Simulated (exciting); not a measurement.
# ZnSnO3: the Sn L₃ edge from the Bethe–Salpeter equation, part 2 of 3

Aim: the Sn L₃ absorption edge of ZnSnO3 with the electron–hole interaction treated explicitly, and what each term of the kernel does.

exciting sodium; X-ray absorption, core-level Bethe-Salpeter equation, exchange and statically screened direct term, Tamm-Dancoff, all-electron LAPW+lo LDA.

So far. Step 3 (A richer basis for the empty states): Against the first ground state the total energy moves by -8 meV an atom and the gap by -0.01 eV.

## (4) Screening, kernels and BSE for Sn atom 1

The absorber has 3 O at 2.07 Å and 3 O at 2.13 Å (distorted octahedral, site symmetry 3).

input.xml reads:

```
<input>
  <title>ZnSnO3</title>
  <structure speciespath="." autormt="false" epslat="1.0e-5">
    <crystal>
      <basevect>5.0558583826 2.9190011981 8.9601025805</basevect>
      <basevect>-5.0558583826 2.9190011981 8.9601025805</basevect>
      <basevect>0.0000000000 -5.8380023963 8.9601025805</basevect>
    </crystal>
    <species speciesfile="Sn.xml" rmt="2.241">
      <atom coord="0.5018440000 0.5018440000 0.5018440000"/>
      <atom coord="0.0018440000 0.0018440000 0.0018440000"/>
    </species>
    <species speciesfile="Zn.xml" rmt="2.153">
      <atom coord="0.7840720000 0.7840720000 0.7840720000"/>
      <atom coord="0.2840720000 0.2840720000 0.2840720000"/>
    </species>
    <species speciesfile="O.xml" rmt="1.561">
      <atom coord="0.3927690000 0.1071060000 0.7128080000"/>
      <atom coord="0.7128080000 0.3927690000 0.1071060000"/>
      <atom coord="0.1071060000 0.7128080000 0.3927690000"/>
      <atom coord="0.2128080000 0.6071060000 0.8927690000"/>
      <atom coord="0.6071060000 0.8927690000 0.2128080000"/>
      <atom coord="0.8927690000 0.2128080000 0.6071060000"/>
    </species>
  </structure>
  <groundstate do="skip" xctype="LDA_PW" ngridk="3 3 3" rgkmax="6.5" gmaxvr="14" nempty="8" swidth="0.001" maxscl="100" epsengy="1e-5"/>
  <xs xstype="BSE" ngridk="3 3 3" ngridq="3 3 3" vkloff="0.097 0.273 0.493" rgkmax="6.5" nempty="44" gqmax="3" lmaxapwwf="5" lmaxemat="3" broad="0.05071" tevout="true">
    <energywindow intv="141.060 142.677" points="439"/>
    <screening screentype="full" nempty="72"/>
    <BSE xas="true" xasspecies="1" xasatom="1" xasedge="L3" bsetype="singlet" nstlxas="1 40"/>
    <qpointset>
      <qpoint>0 0 0</qpoint>
    </qpointset>
    <plan>
      <doonly task="xsgeneigvec"/>
      <doonly task="writepmatxs"/>
      <doonly task="scrgeneigvec"/>
      <doonly task="scrwritepmat"/>
      <doonly task="screen"/>
      <doonly task="scrcoulint"/>
    </plan>
  </xs>
</input>
```

input.xml for the exchange start (cutoff and plan only) reads:

```
  gqmax="2"
  <plan>
    <doonly task="exccoulint"/>
  </plan>
```

input.xml for the last start (plan only) reads:

```
  <plan>
    <doonly task="bse"/>
  </plan>
```

Started as:

```sh
$ OMP_NUM_THREADS=1 mpirun -n 2 exciting
$ OMP_NUM_THREADS=1 mpirun -n 2 exciting
$ OMP_NUM_THREADS=2 exciting
```

Numbers of over 12 decimals in the logs are rounded to 6 here.

The log of the run:

```text
| EXCITING SODIUM started for task xsgeneigvec ( 301)                          =
One-shot GS runs for BSE calculations
One-shot GS runs for k+qmt/2 grids
Info(xsgeneigvec): Generating eigenvectors for Q-point      1
Info(xsgeneigvec): Generation of eigenvectors finished
| EXCITING SODIUM started for task writepmatxs ( 320)                          =
Info(writepmatxs): Momentum matrix elements finished
| EXCITING SODIUM started for task scrgeneigvec ( 401)                         =
One-shot GS runs for BSE calculations
One-shot GS runs for k+qmt/2 grids
Info(xsgeneigvec): Generating eigenvectors for Q-point      1
Using screening GS parameters.
Info(xsgeneigvec): Generation of eigenvectors finished
| EXCITING SODIUM started for task scrwritepmat ( 420)                         =
Info(writepmatxs): Momentum matrix elements finished
Info(scrwritepmat): Momentum matrix elements for screening finished
| EXCITING SODIUM started for task screen ( 430)                               =
Info(screenlauncher): Calculating screening for unshifted q-grid.
Info(screenlauncher): Number of q points:      10
Info(screenlauncher): lowest (partially)  unoccupied state:     57
Info(screenlauncher): highest (partially) occupied state  :     56
Info(screenlauncher): number of occupied states considered:   56
Info(screenlauncher): number of unoccupied states considered:   73
Info(screenlauncher): Starting loop over q-points
Info(screenlauncher): Screening for unshifted q-grid finished
Info(screenlauncher): Screening finished
| EXCITING SODIUM started for task scrcoulint ( 440)                           =
Info(scrcoulintlauncher): Setting up screened Coulomb interaction matrix W.
Info(scrcoulintlauncher): Using momentum transfer vectors from list :   1 to  1
Info(scrcoulintlauncher): Calculating screened Coulomb interaction matrix W
Info(scrcoulintlauncher): Momentum transfer list index: iqmt=  1
Info(scrcoulintlauncher): Momentum transfer: vqmtl=   0.000   0.000   0.000
Info(scrcoulintlauncher): Calculating RR block of W
Info(scrcoulint): Inspecting occupations...
Info(setranges_modxs): Number of non-reduced k-points:       27
Info(setranges_modxs): Number of states considered:      101
Info(setranges_modxs): Number of (partially) occupied states:       30
Info(setranges_modxs): Highest (partially) occupied states:       56
Info(setranges_modxs): Number of (partially) unoccupied states:       45
Info(setranges_modxs): Lowest (partially) unoccupied states:       57
Info(scrcoulint): Selecting transitions...
Info(select_transitions): Inspecting transitions in the  band interval:
  lowest occupied state:   7
  highest occupied state:  10
  lowest unoccupied state:  57
  highest unoccupied state:  96
  Opening gap with a scissor of:      0.000/H      0.000/eV
Info(select_transitions): Number of participating transitions:    4320
Info(scrcoulint): Size of file SCCLI will be about     0.144196 GB
Info(scrcoulint): Using q-grid
Info(scrcoulint): Number of reduced q-points:     10
Info(scrcoulint): Number of non-reduced q-points:     27
Info(scrcoulint): Calculating W(G1,G2,qr) fourier coefficients
Info(scrcoulint): Calculating W matrix elements
Info(scrcoulintlauncher): Screened coulomb interaction finished for iqmt=   1
| EXCITING SODIUM started for task exccoulint ( 441)                           =
Info(exccoulintlauncher): Setting up exchange interaction matrix V.
Info(exccoulintlauncher): Using momentum transfer vectors from list :   1 to  1
Info(exccoulintlauncher):Calculating exchange interaction matrix V
Info(exccoulintlauncher): Momentum transfer list index: iqmt=  1
Info(exccoulintlauncher): Momentum transfer: vqmtl=   0.000   0.000   0.000
Info(exccoulintlauncher): Calculating RR block of V
Info(exccoulint): Inspecting occupations...
Info(setranges_modxs): Number of non-reduced k-points:       27
Info(setranges_modxs): Number of states considered:      101
Info(setranges_modxs): Number of (partially) occupied states:       30
Info(setranges_modxs): Highest (partially) occupied states:       56
Info(setranges_modxs): Number of (partially) unoccupied states:       45
Info(setranges_modxs): Lowest (partially) unoccupied states:       57
Info(exccoulint): Selecting transitions...
Info(select_transitions): Inspecting transitions in the  band interval:
  lowest occupied state:   7
  highest occupied state:  10
  lowest unoccupied state:  57
  highest unoccupied state:  96
  Opening gap with a scissor of:      0.000/H      0.000/eV
Info(select_transitions): Number of participating transitions:    4320
Info(exccoulint): Size of file EXCLI will be about     0.144196 GB
Info(exccoulint): Generating plane wave matrix elements for momentum transfer iqmt=   1
  Timing (in seconds)	   :    1452.830
Info(exccoulint): Generating V matrix elements
Info(exccoulint): Zeroing Coulomb potential at G+qmt index:  1
Info(exccoulintlauncher): Exchange interaction finished for iqmt=   1
| EXCITING SODIUM started for task bse ( 445)                                  =
Info(bselauncher): Init time:    1.763876
Info(bselauncher): Setting up and diagonalizing BSE Hamiltonian.
Info(bselauncher): Using momentum transfer vectors from list :   1 to  1
Info(bselauncher): Distributing qmt-points over   1 processes.
Info(bselauncher): BSE type: singlet
Info(bselauncher): Momentum transfer list index: iqmt=  1
Info(bselauncher): Momentum transfer: vqmtl=   0.000   0.000   0.000
Info(bse): Inspecting occupations...
Info(setranges_modxs): Number of non-reduced k-points:       27
Info(setranges_modxs): Number of states considered:      101
Info(setranges_modxs): Number of (partially) occupied states:       30
Info(setranges_modxs): Highest (partially) occupied states:       56
Info(setranges_modxs): Number of (partially) unoccupied states:       45
Info(setranges_modxs): Lowest (partially) unoccupied states:       57
Info(select_transitions): Inspecting transitions in the  band interval:
  lowest occupied state:   7
  highest occupied state:  10
  lowest unoccupied state:  57
  highest unoccupied state:  96
  Opening gap with a scissor of:      0.000/H      0.000/eV
Info(select_transitions): Number of participating transitions:    4320
Info(bse): Selecting transitions...
Info(bse):bsegap (eV):  3851.111200
Info(bse): Assembling BSE matrix
  RR/RA blocks of global BSE-Hamiltonian:
  Size of the Hamiltonian:    4320
  Number of k-points:      27
  Distributing matrix to   1 processes
  Local matrix shape   4320 x  4320
Info(bse): max local RAM needed for BSE matrices ~     0.278091 GB
Info(setup_bse_block): Setting up RR part of hamiltonian
Info(setup_bse_block): Singlet spin state
Info(bse): Diagonalizing RR Hamiltonian (TDA)
Info(bse): Invoking Lapack routine ZHEEVR
      4320 eigen solutions found in the interval:
         i1=       1 i2=    4320
Info(bse): Writing excition energies and oscillator strengths to text file.
Info(makespectrum_dist): Making spectrum using formula for coupling with time reversed AR basis.
Info(makespectrum_dist): Using formalism for vanishing momentum transfer.
Info(writederived): Writing quantities derived from the macroscopic dielectric function.
Info(bselauncher): Spectrum finished for iqmt=  1
Info(bselauncher): All done for BSE type singlet
```

Wall time 59 min (2 MPI ranks of Intel Xeon at 2.70GHz, shared host).

Wall time by task: xsgeneigvec 52 s, writepmatxs 28 s, scrgeneigvec 54 s, scrwritepmat 26 s, screen 17 min, scrcoulint 13 min, exccoulint 24 min, bse 2.4 min.

The Sn L₃ spectrum of Sn atom 1 (energy from the Kohn–Sham onset, core level to the lowest empty state found on the meshes used, 3850.45 eV; the ground-state mesh sets it, and the shifted mesh has its lowest transition 0.66 eV above it; Im ε scaled to the maximum of the singlet run; cut below the end of the band set):

```csv
E (eV),isotropic,ε ⊥ c,ε ∥ c
-7.0,0.03,0.03,0.03
-6.5,0.03,0.03,0.03
-6.0,0.03,0.03,0.03
-5.5,0.03,0.03,0.04
-5.0,0.04,0.04,0.04
-4.5,0.04,0.04,0.04
-4.0,0.05,0.05,0.05
-3.5,0.06,0.05,0.06
-3.0,0.07,0.06,0.07
-2.5,0.08,0.08,0.08
-2.0,0.10,0.09,0.10
-1.5,0.12,0.12,0.13
-1.0,0.16,0.16,0.18
-0.5,0.21,0.20,0.23
0.0,0.24,0.23,0.27
0.5,0.25,0.24,0.28
1.0,0.24,0.23,0.26
1.5,0.23,0.22,0.25
2.0,0.22,0.22,0.23
2.5,0.22,0.22,0.23
3.0,0.22,0.22,0.22
3.5,0.23,0.24,0.23
4.0,0.25,0.25,0.24
4.5,0.27,0.27,0.26
5.0,0.29,0.30,0.28
5.5,0.32,0.33,0.30
6.0,0.36,0.37,0.34
6.5,0.40,0.41,0.38
7.0,0.45,0.47,0.43
7.5,0.52,0.54,0.49
8.0,0.61,0.63,0.57
8.5,0.70,0.72,0.66
9.0,0.78,0.80,0.74
9.5,0.83,0.85,0.81
10.0,0.87,0.87,0.87
10.5,0.91,0.90,0.94
11.0,0.96,0.93,1.01
11.5,0.99,0.96,1.05
12.0,1.00,0.97,1.05
12.5,0.97,0.95,1.01
13.0,0.92,0.90,0.95
13.5,0.86,0.85,0.89
14.0,0.82,0.81,0.85
14.5,0.79,0.78,0.82
15.0,0.78,0.77,0.82
15.5,0.80,0.77,0.84
16.0,0.82,0.80,0.86
16.5,0.86,0.85,0.90
17.0,0.91,0.89,0.94
17.5,0.94,0.92,0.97
18.0,0.94,0.93,0.97
18.5,0.93,0.92,0.95
19.0,0.93,0.93,0.92
19.5,0.92,0.93,0.90
20.0,0.91,0.93,0.88
20.5,0.89,0.91,0.85
21.0,0.86,0.88,0.82
```

Maxima (height): 0.4 eV (0.25), 11.8 eV (1.00) and 17.8 eV (0.94).

The Hamiltonian has 4320 rows. The lowest groups of eigenvalues and the brightest ones, on the scale above (the program counts from the shifted mesh's onset, 0.66 eV higher). Core spinors bring spin-forbidden partners, so dark means forbidden by spin or by symmetry, and the shifted mesh splits states that symmetry would keep together:

| energy (eV) | states within 10 meV | relative strength |
| --- | --- | --- |
| -0.098 | 4 | 1.00 |
| 0.453 | 4 | 0.48 |
| 0.920 | 4 | 0.064 |
| 1.093 | 4 | 0.058 |
| 1.250 | 4 | 0.15 |
| 1.520 | 4 | 0.051 |
| 11.727 | 4 | 0.32 |
| 11.797 | 4 | 0.29 |
| 16.790 | 4 | 0.26 |
| 17.240 | 4 | 0.23 |
| 17.541 | 4 | 0.21 |

## (5) Independent particles

input.xml: that of step 4 with these lines changed.

```diff
@@ -29,3 +29,3 @@
     <screening screentype="full" nempty="72"/>
-    <BSE xas="true" xasspecies="1" xasatom="1" xasedge="L3" bsetype="singlet" nstlxas="1 40"/>
+    <BSE xas="true" xasspecies="1" xasatom="1" xasedge="L3" bsetype="IP" nstlxas="1 40"/>
     <qpointset>
@@ -34,8 +34,3 @@
     <plan>
-      <doonly task="xsgeneigvec"/>
-      <doonly task="writepmatxs"/>
-      <doonly task="scrgeneigvec"/>
-      <doonly task="scrwritepmat"/>
-      <doonly task="screen"/>
-      <doonly task="scrcoulint"/>
+      <doonly task="bse"/>
     </plan>
```

Started as:

```sh
$ OMP_NUM_THREADS=2 exciting
```

The log of the run:

```text
| EXCITING SODIUM started for task bse ( 445)                                  =
Info(bselauncher): Init time:    2.222148
Info(bselauncher): Setting up and diagonalizing BSE Hamiltonian.
Info(bselauncher): Using momentum transfer vectors from list :   1 to  1
Info(bselauncher): Distributing qmt-points over   1 processes.
Info(bselauncher): BSE type: IP
Info(bselauncher): Momentum transfer list index: iqmt=  1
Info(bselauncher): Momentum transfer: vqmtl=   0.000   0.000   0.000
Info(bse): Inspecting occupations...
Info(setranges_modxs): Number of non-reduced k-points:       27
[...]
highest unoccupied state:  96
  Opening gap with a scissor of:      0.000/H      0.000/eV
Info(select_transitions): Number of participating transitions:    4320
Info(bse): Selecting transitions...
Info(bse):bsegap (eV):  3851.111200
Info(bse): IP requested, nothing much to do
Info(bse): Writing excition energies and oscillator strengths to text file.
Info(makespectrum_dist): Making spectrum using formula for coupling with time reversed AR basis.
Info(makespectrum_dist): Using formalism for vanishing momentum transfer.
Info(writederived): Writing quantities derived from the macroscopic dielectric function.
Info(bselauncher): Spectrum finished for iqmt=  1
Info(bselauncher): All done for BSE type IP
```

The job ended after 4.5 s (2 threads).

Maxima (height): 4.0 eV (0.26) and 13.9 eV (0.85); the curve is highest at the end of the window. Against the singlet run the r.m.s. difference is 28 %. Moving the earlier curve by +2.5 eV leaves 16 %. The highest maximum lies at 13.9 eV (0.85), against 11.8 eV (1.00).

## (6) Exchange alone

input.xml: that of step 5 with these lines changed.

```diff
@@ -29,3 +29,3 @@
     <screening screentype="full" nempty="72"/>
-    <BSE xas="true" xasspecies="1" xasatom="1" xasedge="L3" bsetype="IP" nstlxas="1 40"/>
+    <BSE xas="true" xasspecies="1" xasatom="1" xasedge="L3" bsetype="RPA" nstlxas="1 40"/>
     <qpointset>
```

Started as:

```sh
$ OMP_NUM_THREADS=2 exciting
```

The log of the run:

```text
| EXCITING SODIUM started for task bse ( 445)                                  =
Info(bselauncher): Init time:    1.983768
Info(bselauncher): Setting up and diagonalizing BSE Hamiltonian.
Info(bselauncher): Using momentum transfer vectors from list :   1 to  1
Info(bselauncher): Distributing qmt-points over   1 processes.
Info(bselauncher): BSE type: RPA
Info(bselauncher): Momentum transfer list index: iqmt=  1
Info(bselauncher): Momentum transfer: vqmtl=   0.000   0.000   0.000
Info(bse): Inspecting occupations...
Info(setranges_modxs): Number of non-reduced k-points:       27
[...]
Info(setup_bse_block): Setting up RR part of hamiltonian
Info(setup_bse_block): Using RPA approximation
Info(bse): Diagonalizing RR Hamiltonian (TDA)
Info(bse): Invoking Lapack routine ZHEEVR
      4320 eigen solutions found in the interval:
         i1=       1 i2=    4320
Info(bse): Writing excition energies and oscillator strengths to text file.
Info(makespectrum_dist): Making spectrum using formula for coupling with time reversed AR basis.
Info(makespectrum_dist): Using formalism for vanishing momentum transfer.
Info(writederived): Writing quantities derived from the macroscopic dielectric function.
Info(bselauncher): Spectrum finished for iqmt=  1
Info(bselauncher): All done for BSE type RPA
```

Elapsed: 2.8 min, on 2 threads.

Maxima (height): 4.0 eV (0.26) and 13.9 eV (0.85); the curve is highest at the end of the window. The spectrum is that of the independent-particle run within 1 %.

## (7) Direct term alone

input.xml: that of step 6 with these lines changed.

```diff
@@ -29,3 +29,3 @@
     <screening screentype="full" nempty="72"/>
-    <BSE xas="true" xasspecies="1" xasatom="1" xasedge="L3" bsetype="RPA" nstlxas="1 40"/>
+    <BSE xas="true" xasspecies="1" xasatom="1" xasedge="L3" bsetype="triplet" nstlxas="1 40"/>
     <qpointset>
```

Started as:

```sh
$ OMP_NUM_THREADS=2 exciting
```

The log of the run:

```text
| EXCITING SODIUM started for task bse ( 445)                                  =
Info(bselauncher): Init time:    1.949034
Info(bselauncher): Setting up and diagonalizing BSE Hamiltonian.
Info(bselauncher): Using momentum transfer vectors from list :   1 to  1
Info(bselauncher): Distributing qmt-points over   1 processes.
Info(bselauncher): BSE type: triplet
Info(bselauncher): Momentum transfer list index: iqmt=  1
Info(bselauncher): Momentum transfer: vqmtl=   0.000   0.000   0.000
Info(bse): Inspecting occupations...
[...]
Info(setup_bse_block): Setting up RR part of hamiltonian
Info(setup_bse_block): Triplet spin state
Info(bse): Diagonalizing RR Hamiltonian (TDA)
Info(bse): Invoking Lapack routine ZHEEVR
      4320 eigen solutions found in the interval:
         i1=       1 i2=    4320
Info(bse): Writing excition energies and oscillator strengths to text file.
Info(makespectrum_dist): Making spectrum using formula for coupling with time reversed AR basis.
Info(makespectrum_dist): Using formalism for vanishing momentum transfer.
Info(writederived): Writing quantities derived from the macroscopic dielectric function.
Info(bselauncher): Spectrum finished for iqmt=  1
Info(bselauncher): All done for BSE type triplet
```

Run time: 3.1 min. Hardware: 2 threads.

Maxima (height): 0.4 eV (0.25), 11.8 eV (1.00) and 17.8 eV (0.94). The spectrum is that of the singlet run within 1 %.

## (8) Local-field cutoff

Changed against the first singlet run: cutoff of the screened term (bohr⁻¹) from 3 to 1.5 and cutoff of the exchange term (bohr⁻¹) from 2 to 1.5.

input.xml: that of step 7 with these lines changed.

```diff
@@ -26,6 +26,6 @@
   <groundstate do="skip" xctype="LDA_PW" ngridk="3 3 3" rgkmax="6.5" gmaxvr="14" nempty="8" swidth="0.001" maxscl="100" epsengy="1e-5"/>
-  <xs xstype="BSE" ngridk="3 3 3" ngridq="3 3 3" vkloff="0.097 0.273 0.493" rgkmax="6.5" nempty="44" gqmax="3" lmaxapwwf="5" lmaxemat="3" broad="0.05071" tevout="true">
+  <xs xstype="BSE" ngridk="3 3 3" ngridq="3 3 3" vkloff="0.097 0.273 0.493" rgkmax="6.5" nempty="44" gqmax="1.5" lmaxapwwf="5" lmaxemat="3" broad="0.05071" tevout="true">
     <energywindow intv="141.060 142.677" points="439"/>
     <screening screentype="full" nempty="72"/>
-    <BSE xas="true" xasspecies="1" xasatom="1" xasedge="L3" bsetype="triplet" nstlxas="1 40"/>
+    <BSE xas="true" xasspecies="1" xasatom="1" xasedge="L3" bsetype="singlet" nstlxas="1 40"/>
     <qpointset>
@@ -34,3 +34,6 @@
     <plan>
-      <doonly task="bse"/>
+      <doonly task="xsgeneigvec"/>
+      <doonly task="screen"/>
+      <doonly task="scrcoulint"/>
+      <doonly task="exccoulint"/>
     </plan>
```

Started as:

```sh
$ OMP_NUM_THREADS=1 mpirun -n 2 exciting
```

The log of the run:

```text
| EXCITING SODIUM started for task xsgeneigvec ( 301)                          =
One-shot GS runs for BSE calculations
One-shot GS runs for k+qmt/2 grids
Info(xsgeneigvec): Generating eigenvectors for Q-point      1
Info(xsgeneigvec): Generation of eigenvectors finished
| EXCITING SODIUM started for task screen ( 430)                               =
Info(screenlauncher): Calculating screening for unshifted q-grid.
Info(screenlauncher): Number of q points:      10
Info(screenlauncher): lowest (partially)  unoccupied state:     57
Info(screenlauncher): highest (partially) occupied state  :     56
Info(screenlauncher): number of occupied states considered:   56
Info(screenlauncher): number of unoccupied states considered:   73
Info(screenlauncher): Starting loop over q-points
Info(screenlauncher): Screening for unshifted q-grid finished
Info(screenlauncher): Screening finished
| EXCITING SODIUM started for task scrcoulint ( 440)                           =
Info(scrcoulintlauncher): Setting up screened Coulomb interaction matrix W.
Info(scrcoulintlauncher): Using momentum transfer vectors from list :   1 to  1
Info(scrcoulintlauncher): Calculating screened Coulomb interaction matrix W
Info(scrcoulintlauncher): Momentum transfer list index: iqmt=  1
Info(scrcoulintlauncher): Momentum transfer: vqmtl=   0.000   0.000   0.000
Info(scrcoulintlauncher): Calculating RR block of W
Info(scrcoulint): Inspecting occupations...
Info(setranges_modxs): Number of non-reduced k-points:       27
Info(setranges_modxs): Number of states considered:      101
Info(setranges_modxs): Number of (partially) occupied states:       30
Info(setranges_modxs): Highest (partially) occupied states:       56
Info(setranges_modxs): Number of (partially) unoccupied states:       45
Info(setranges_modxs): Lowest (partially) unoccupied states:       57
Info(scrcoulint): Selecting transitions...
Info(select_transitions): Inspecting transitions in the  band interval:
  lowest occupied state:   7
  highest occupied state:  10
  lowest unoccupied state:  57
  highest unoccupied state:  96
  Opening gap with a scissor of:      0.000/H      0.000/eV
Info(select_transitions): Number of participating transitions:    4320
Info(scrcoulint): Size of file SCCLI will be about     0.144196 GB
Info(scrcoulint): Using q-grid
Info(scrcoulint): Number of reduced q-points:     10
Info(scrcoulint): Number of non-reduced q-points:     27
```

The job ended after 16 min (2 MPI ranks).

The run was cut off at its time limit.

(Part 2 of 3 ends here.)

[Banner, clock and machine lines of the logs are left out without a mark of their own.]

[Logs are printed without paths, hosts, clocks, repeated set-up lines and the standing remarks that a program may print on its own settings, such as how far it seeks lower states.]

[Hosts, paths, dates, database ids (printed as entryN), source tags and the programs' standing remarks are cut or masked in the printed files.]
